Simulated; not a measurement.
# Charge state +1 of Nb_Ga in GaN (F-43m), part 2 of 2

How does the lattice of GaN (F-43m) respond to Nb_Ga at charge +1, and which states lie at the filling edge? The model is a cell of 54 host atoms with 1 Ga taken out and 1 Nb put in.

Plane-wave PAW DFT, r2SCAN; relaxation and single points of a defect supercell at fixed charge in a uniform background.

So far: The starting structure; Geometry, r2SCAN.

### 3. Single point

Level of this step: plane-wave PAW DFT, r2SCAN; single point of a charged defect supercell on the structure relaxed with r2SCAN; PAW set soft_1.

This run also reports how far each state near the gap is spread, and the spin density at the nuclei.

Contents of qp1_M1.point/input.yaml:

```yaml
crystal:
  checkpoint: "../qp1_M1.relax.run"
  host: checkpoint
total_charge: 1
basis:
  ecutwfc: 500
  xc_grid: 2
hamiltonian:
  xc: r2scan
  pseudopotentials: { kind: paw, paw: { folder: soft_1 } }
kpoints:
  mp_grid: { grid: [2, 2, 2], shift: [0.5, 0.5, 0.5] }
magnetization:
  spin_polarized: true
  initial_magnetization: 1
  spin_locking: { lock_magnetization: hard }
scf:
  occupations: { method: fixed }
  max_iter: 80
output:
  forces: true
  eigenvalues: true
  charged_corrections:
    epsilon: 6.0
    static_epsilon: 10.56
    defect_position: [0.333333, 0.666667, 0.666667]
  eigenstates: { localisation: true }
  populations: true
  efg: {}
  band_densities: [{ bands: [v1, v1] }, { bands: [c1, c1] }]
  write_density: true
  write_potential: true
  volumetric_format: npy
checkpoint:
  read: "../qp1_M1.relax.run"
  write: "../qp1_M1.point.run"
  compress: false
  write_wavefunctions: false
  write_every: 100000
```

Launch:

```console
$ dft run input.yaml --threads 4 --pin off --max-ram 15073MiB --backend cpu --events-out ev --progress --plain --runs-dir out
```

Numbers of over 12 decimals in the logs are rounded to 6 here.

The program printed:

```text
[...]
crystal.checkpoint: the structure is that of <dir>, a `relax` run, at its step 7: its result, under r2scan at a charge of 1 e; 54 atoms read, 1 with a starting moment; crystal.structure_sha256 for this input is
Nb: output.efg is read without spin–orbit coupling, which moves field gradients at and beside such atoms by some per cent and up to a factor of two; PAW files take it under magnetization.noncollinear and magnetization.spin_orbit
[...]
Crystal: 54 atoms, lattice volume = 614.353 Å³
Basis set: ecut = 500 eV, 15593 PW (Γ), exchange–correlation on 144×144×144 points (8 copies of the dense FFT grid, shifted against one another)
Bands: 297, of which v1, the nominal top of the filled ones, is band 243 counted from 1 (242 counted from 0)
Symmetry: 1 space group operations
[...]
k-points: 4 of 8 (time reversal used)
[...]
Stability of the state it starts from, as read at its close in the collinear treatment: not read, because the mixer in use, unlike msr1, does not test its closes by its own steps (another_mixer); its run was given moments
Starting moments: Σ|m| = 1 μB on 1 of 54 sites; this step starts from the density that it was given
[...]
SCF iter   1: F=—  HF=-113545.895418 eV  |F-HF|=—  |Δ(HF+E_count)|=         —  Δρ=7.14e-7 (↑7.14e-7 ↓6.34e-7)  dr2=7.55e-9  dr2_τ=7.41e-11  dr2_m=1.71e-10  M=1.000 μB ∫|m|=1.132 μB  β_m=1.20  ethr=4.92e-12  ⟨swp⟩=3.4  Hψ=5869  notcnv=0
[...]
SCF iter   2: F=-113545.895418 eV  HF=-113545.895418 eV  |F-HF|=2.68e-9  |Δ(HF+E_count)|=   3.41e-9  Δρ=6.18e-7 (↑6.18e-7 ↓5.06e-7)  dr2=5.85e-9  dr2_τ=4.19e-11  dr2_m=9.69e-11  M=1.000 μB ∫|m|=1.132 μB  ethr=1.56e-12  ⟨swp⟩=5.2  Hψ=10170  notcnv=0
SCF 1 converged in 2 iterations: F = -113545.895418 eV  dr2 = 5.85e-9
[...]
this state was not tested for a lower state beside it, because the mixer in use, unlike msr1, does not test its closes by its own steps (another_mixer; see scf.mixing.algorithm and scf.lower_state_search)
SCF converged after 2 iterations
Magnetization: 1.0000 μB (243.0000 up, 242.0000 down)
Absolute magnetization: 1.1313 μB (∫|ρ↑−ρ↓|, with the PAW one-centre terms)
[...]
Per-site moments (μB) at R_I (Å): [(3.7192848892399356e-7, 0.802312), (-1.0873614667012466e-5, 0.800876), (4.086635825699487e-6, 0.802152), [... 51 left out ...]
Free energy (F): -113545.895418 eV
[...]
Internal energy: -113545.895418 eV  (E = F + TS)
E sigma→0 (E₀):  -113545.895418 eV
Fermi energy:    12.209374 (↑ 12.209374, ↓ 9.560157) eV
[...]
--- Forces (eV/Å), atoms counted from 1 ---
  atom   1  Ga    -0.00007013    -0.00077980    -0.00269801
  atom   2  N     -0.00204890    -0.00140190    -0.00020974
  [... 10 atoms left out ...]
  atom  13  Ga     0.00321849    -0.00352454     0.00167359
  [... 3 atoms left out ...]
  atom  17  Ga    -0.00824374    -0.00572164    -0.00350385
  atom  18  N     -0.00024656     0.00595561    -0.00361625
  [... 4 atoms left out ...]
  atom  23  Ga    -0.00124790     0.00538496    -0.00705075
  [... 5 atoms left out ...]
  atom  29  Ga    -0.00496724     0.00496988    -0.00299533
  atom  30  N      0.00195278    -0.00763801    -0.00549860
  [... 3 atoms left out ...]
  atom  34  N      0.00649162     0.00309860     0.00764577
  atom  35  Nb    -0.00992158     0.00011472    -0.01617870
  atom  36  N      0.00817697     0.00318296     0.01971419
  [... 14 atoms left out ...]
  atom  51  Ga    -0.00438777     0.00659368     0.00377835
  [... 3 atoms left out ...]
  max |Σ_I F_I| component: 3.81e-3 eV/Å
--- PAW observables at the nuclei: V_zz in 10²¹ V/m², potentials from the cell's mean, atoms counted from 1 ---
  [... 24 lines on atoms farther from the defect left out ...]
  atom  13  Ga V_zz =    +3.896182   η = 0.2223   by run symmetry: allowed
            electrostatic potential = -4135.375986 V   contact ρ = 191344.825676 e/Å³   contact ρ_s (e/Å³): all electrons +0.009614, valence +0.009579
  [... 6 lines on atoms farther from the defect left out ...]
  atom  17  Ga V_zz =    +2.782102   η = 0.4832   by run symmetry: allowed
[...]
atom  18  N  V_zz =    -2.470451   η = 0.4207   by run symmetry: allowed
[...]
atom  23  Ga V_zz =    +4.012636   η = 0.2080   by run symmetry: allowed
[...]
atom  29  Ga V_zz =    +3.852121   η = 0.1970   by run symmetry: allowed
[...]
atom  30  N  V_zz =    -2.438596   η = 0.4556   by run symmetry: allowed
[...]
atom  34  N  V_zz =    -2.481284   η = 0.4161   by run symmetry: allowed
[...]
atom  35  Nb V_zz =   +11.018098   η = 0.2610   by run symmetry: allowed
[...]
atom  36  N  V_zz =    -2.475570   η = 0.4276   by run symmetry: allowed
[...]
atom  51  Ga V_zz =    +3.873325   η = 0.2344   by run symmetry: allowed
[...]
--- Charged-cell corrections in eV (Makov–Payne, q = +1.000 e, ε = 6.000 of the electrons, 10.560 with the ions) ---
[...]
E_corr1          = +0.407697  (monopole, q²α_M/2εL)
  F Makov-Payne    = n/a  (the rows are of the electrons' constant alone; dft place-levels tells what screens the charge)
[...]
--- Band table (eV; the first three rows and the last of 8) ---
[...]
[... further k-points left out ...]
--- Löwdin populations: 54 sites ---
  site symbol       q [e]    m [muB]
     0     Ga     12.1507     0.0000
     1      N      5.7970     0.0000
  [... 10 atoms left out ...]
    12     Ga     12.1623     0.0019
  [... 3 atoms left out ...]
    16     Ga     12.1702     0.0120
    17      N      5.7332    -0.0031
  [... 4 atoms left out ...]
    22     Ga     12.1623     0.0019
  [... 5 atoms left out ...]
    28     Ga     12.1618     0.0021
    29      N      5.7335    -0.0025
  [... 3 atoms left out ...]
    33      N      5.7330    -0.0035
    34     Nb     11.8049     0.8688
    35      N      5.7324    -0.0043
  [... 14 atoms left out ...]
    50     Ga     12.1623     0.0019
  [... 3 atoms left out ...]
  spilling = 0.001686 (of n_electrons = 485.000000)
--- Band densities, each state counted as filled ---
  window                                       electrons  max residual (eV)  cut levels
  bands: [v1, v1]                    1.000000 + 1.000000             2.7e-5           0
  bands: [c1, c1]                    1.000000 + 1.000000             2.8e-5           0
```

The job ended after 1.9 min (4 threads of Arm Neoverse V2, shared host; peak memory 4.8 GiB).

States next to the filling edge at the first k-point, on the run's own zero (eigenstates.tsv). The participation number counts the atoms that a state is spread over, of 54; bands count from 0.

```
spin  band  energy (eV)  occupation  participation  largest share on  share
down   236        8.899        1.00           30.8               N48   0.05
down   237        8.913        1.00           31.5               N38   0.07
down   238        9.104        1.00           34.7               N24   0.04
down   239        9.109        1.00           34.8               N32   0.04
down   240        9.558        1.00           29.9               N44   0.05
down   241        9.560        1.00           30.2                N2   0.05
down   242       12.541        0.00           53.1                N8   0.02
down   243       13.009        0.00            3.0              Nb35   0.57
down   244       13.662        0.00            4.0              Nb35   0.49
down   245       13.746        0.00           11.7              Nb35   0.25
down   246       13.954        0.00           10.4              Nb35   0.27
  up   237        8.910        1.00           31.2               N38   0.07
  up   238        9.098        1.00           34.7               N32   0.04
  up   239        9.101        1.00           34.7               N24   0.04
  up   240        9.554        1.00           30.0                N2   0.05
  up   241        9.556        1.00           29.9               N44   0.05
  up   242       12.030        1.00            2.7              Nb35   0.59
  up   243       12.511        0.00           26.3              Nb35   0.15
  up   244       12.567        0.00            4.6              Nb35   0.45
  up   245       13.636        0.00            9.7              Nb35   0.29
  up   246       13.835        0.00            8.8              Nb35   0.30
  up   247       13.871        0.00            9.5              Nb35   0.29
```

Under r2SCAN at the first k-point of a 2×2×2 shifted mesh, the highest filled state is spin up, spread over 3 of 54 atoms, and the lowest empty one, 0.48 eV above it, is spin up, spread over 26 of 54 atoms.

Valence electrons by atom (Löwdin), nearest atoms first, with the excess over far atoms of the same element, which can also hold differences between inequivalent host sites (the log counts sites from 0):

```
atom  distance from the centre (Å)  electrons  excess
Nb35                          0.01     11.805       -
 N18                          2.00      5.733  -0.063
 N34                          2.01      5.733  -0.063
 N30                          2.01      5.733  -0.063
 N36                          2.01      5.732  -0.064
Ga13                          3.21     12.162   0.013
Ga29                          3.21     12.162   0.012
Ga23                          3.21     12.162   0.013
```

The largest moments in the atoms' spheres: Nb35 0.43, N42 0.00, N32 0.00, Ga33 0.00, Ga47 0.00, Ga31 0.00 μB.

Isotropic hyperfine couplings from the contact spin densities (Fermi contact term with core polarisation, no dipolar part), the largest:

```
atom  isotope  distance from the centre (Å)  contact spin density (e/Å³)  A (MHz)
Nb35     93Nb                          0.01                        -1.80   -292.7
Ga33     69Ga                          3.23                        0.820    130.7
Ga31     69Ga                          3.23                        0.811    129.2
Ga47     69Ga                          3.23                        0.810    129.2
 Ga5     69Ga                          3.22                        0.800    127.5
Ga25     69Ga                          3.23                        0.678    108.1
Ga17     69Ga                          3.22                        0.677    107.9
Ga53     69Ga                          3.23                        0.670    106.8
Ga21     69Ga                          3.22                        0.666    106.2
 N32      14N                          4.90                       0.0809      3.9
```

Spin density in the ac plane at fractional y = 0.667, through the centre, with atoms of Ga and Nb within 0.45 Å of it.

Ten even steps from '_' (-0.01 e/Å³) to '@' (0.15 e/Å³), each cell a mean:
```
______________________________________________________
______________________________________________________
______________________________________________________
______________..______________________________________
______________::::..__________________________________
__________..__::%%==..________________________________
__________--**++%%##..________________________________
__________..++@@@@@@**==..____________________________
____________....--@@%%@@++..__________________________
________________::@@**::--..__________________________
________________..==++..______________________________
____________________....______________________________
______________________________________________________
______________________________________________________
______________________..______________________________
______________________..______________________________
______________________________________________________
______________________________________________________
______________________________________________________
______________________________________________________
______________________________________________________
______________________________________________________
______________________________________________________
______________________________________________________
```
Columns run along a (9.5 Å), rows up along c (9.5 Å). Atoms in or near the plane, at fractional coordinates: Ga at (0.00, 0.00), Ga at (0.00, 0.33), Ga at (0.00, 0.67), Ga at (0.33, 0.01), Ga at (0.33, 0.33), Nb at (0.33, 0.67), Ga at (0.67, 0.00), Ga at (0.67, 0.33), Ga at (0.67, 0.67).

Electrostatic potential energy in the ac plane at fractional y = 0.667, through the centre, with atoms of Ga and Nb within 0.45 Å of it. With pseudopotentials it is smooth inside the atoms' cores, unlike the true potential.

Ten even steps from '_' (-16 eV) to '@' (51 eV), each cell a mean:
```
@@##--::====--::**@@##--::====--::**@@%%--::====--::**
--==::::--====--::----::::--====--::====--::--====--::
--::::----======----::::--========----::::----======--
==------==----------------============------==========
----::------::::::----::..--------------::::----------
::----::----..____..::::..::--::::::::--::..::--::::::
++::------::__________::------::==##**----------::++##
@@**::------..__________::----::==@@@@##----==--::++@@
@@%%--::----::__________..------::**@@%%==::--==----##
====::::--==--::________..--------::====--::--==----::
::::::----====----::....::----====----::::----======--
==------========--------------========------==========
----::::--------------::::--------------::::----------
::--::..::--::::::::--::::----::::::::--::..----::::::
++----------::++##++::--------::==##++----------::++##
@@**::--==--::++@@@@**::--==--::==@@@@**----==--::++@@
@@%%--::====----##@@%%----====--::**@@%%==::--==----**
====--::--==----::==++--::--====--::==++--::--====--::
--::::----======--::::::--========----::::----======--
==------==========--------============------==========
----::::--------------::::--------------::::----------
::--::..::--::::--::--::..::--::::::::--::..----::::::
**----------::++%%**----------::++##++----------::++%%
@@**::--==--::++@@@@##----==--::++@@@@**----==--::++@@
```
Columns run along a (9.5 Å; values clipped at the 3rd and 97th percentile), rows up along c (9.5 Å). Atoms in or near the plane, at fractional coordinates: Ga at (0.00, 0.00), Ga at (0.00, 0.33), Ga at (0.00, 0.67), Ga at (0.33, 0.01), Ga at (0.33, 0.33), Nb at (0.33, 0.67), Ga at (0.67, 0.00), Ga at (0.67, 0.33), Ga at (0.67, 0.67).

Valence density in the ac plane at fractional y = 0.667, through the centre, with atoms of Ga and Nb within 0.45 Å of it. It is the smooth field of the valence electrons, not physical close to the nuclei.

Ten steps, logarithmic in the rise over the least value, from '0' (0 e/Å³) to '9' (37 e/Å³), each cell a mean:
```
873100025873100026873100026
332100001332100001342100001
111100000111100000111100000
112100000112210000112110000
122211011122221000122221000
112221233222321112112221122
521222345532221246522221246
962111245553111148972111159
973100135554200015874100026
442100013443200001342100001
111100000122100000111100000
112110000112100000112110000
122211000122211000122221000
112321111112221112112321122
521221246421221246521221246
962111159962111148962111159
873100026973100026973100026
342100002442100001342100001
111100000111100000111100000
112110000112110000112110000
122221000122221000122221000
112321122112221122112221122
521221257622221246521221247
962111149962111149962111159
```
Columns run along a (9.5 Å), rows up along c (9.5 Å). Atoms in or near the plane, at fractional coordinates: Ga at (0.00, 0.00), Ga at (0.00, 0.33), Ga at (0.00, 0.67), Ga at (0.33, 0.01), Ga at (0.33, 0.33), Nb at (0.33, 0.67), Ga at (0.67, 0.00), Ga at (0.67, 0.33), Ga at (0.67, 0.67).

From the caveats of place-levels on the r2SCAN run of this state at a 2×2×2 shifted mesh, each cut to its opening words:

- charge +1 (1 μB): its alignment with the host at atomic sites is doubtful: the mean over the far sites moves by -0.0626 eV from their farther parts to their nearer, more than [...]
- charge +1 (1 μB): flagged: stability check not made

### 4. Results

```json
{
 "charge": "+1",
 "total moment": "1.00 μB, locked in the input",
 "energy gained in the first finished relaxation of this state as set up": "1.91 eV, from the randomly displaced start",
 "largest displacement from the ideal sites": "0.07 Å",
 "neighbours of Nb35": "N 2.00, N 2.01, N 2.01, N 2.01, Ga 3.21, Ga 3.21, Ga 3.21, Ga 3.21, Ga 3.22, Ga 3.22, Ga 3.22, Ga 3.23, Ga 3.23, Ga 3.23 Å",
 "correction by place-levels, image charge and alignment (r2SCAN)": "0.46 eV",
 "move of Nb35 off its site": "0.01 Å",
 "highest filled state at the first k-point": "spin up, spread over 3 of 54 atoms",
 "lowest empty state at the first k-point": "0.48 eV above it, spin up, spread over 26 of 54 atoms",
 "largest contact hyperfine coupling": "-293 MHz (93Nb, Nb35)"
}
```

**Reading.** At charge +1 the cell relaxes by 1.91 eV from its start (a figure that depends in part on that start) in its first finished relaxation; after the last one (r2SCAN) atoms stand up to 0.07 Å from the ideal sites; at the first k-point the highest filled state is spread over 3 of 54 atoms and the lowest empty one lies 0.48 eV above it. place-levels (r2SCAN) holds charge +1 at 1 μB, and puts (+2/+1) at 1.91 eV and (+1/0) at 2.17 eV (with band filling) above the valence top, with a gap of 2.17 eV. The energy fell by 1.911 eV from the randomly displaced start; against the sites as typed, N36 ends farthest off, by 0.07 Å, once the mean shift is taken out. Against a neutral run at the same places, place-levels reads the difference in charge as narrow (1.06 Å where it is widest against the cell, wide from 1.35 Å); the carrier so read can be that of either run. What this leaves open: r2SCAN makes the gap too small and tends to spread out bound carriers.

[Logs are printed without paths, hosts, clocks, repeated set-up lines and the standing remarks that a program may print on its own settings, such as how far it seeks lower states.]

[Hosts, paths, dates, database ids (printed as entryN), source tags and the programs' standing remarks are cut or masked in the printed files.]

[A defect's name tells the site on which it was built; relaxed atoms can leave that site.]

[For some hosts the program warned that the k-mesh of the response run may be too coarse for force constants and the static dielectric constant; such warnings are not shown here.]
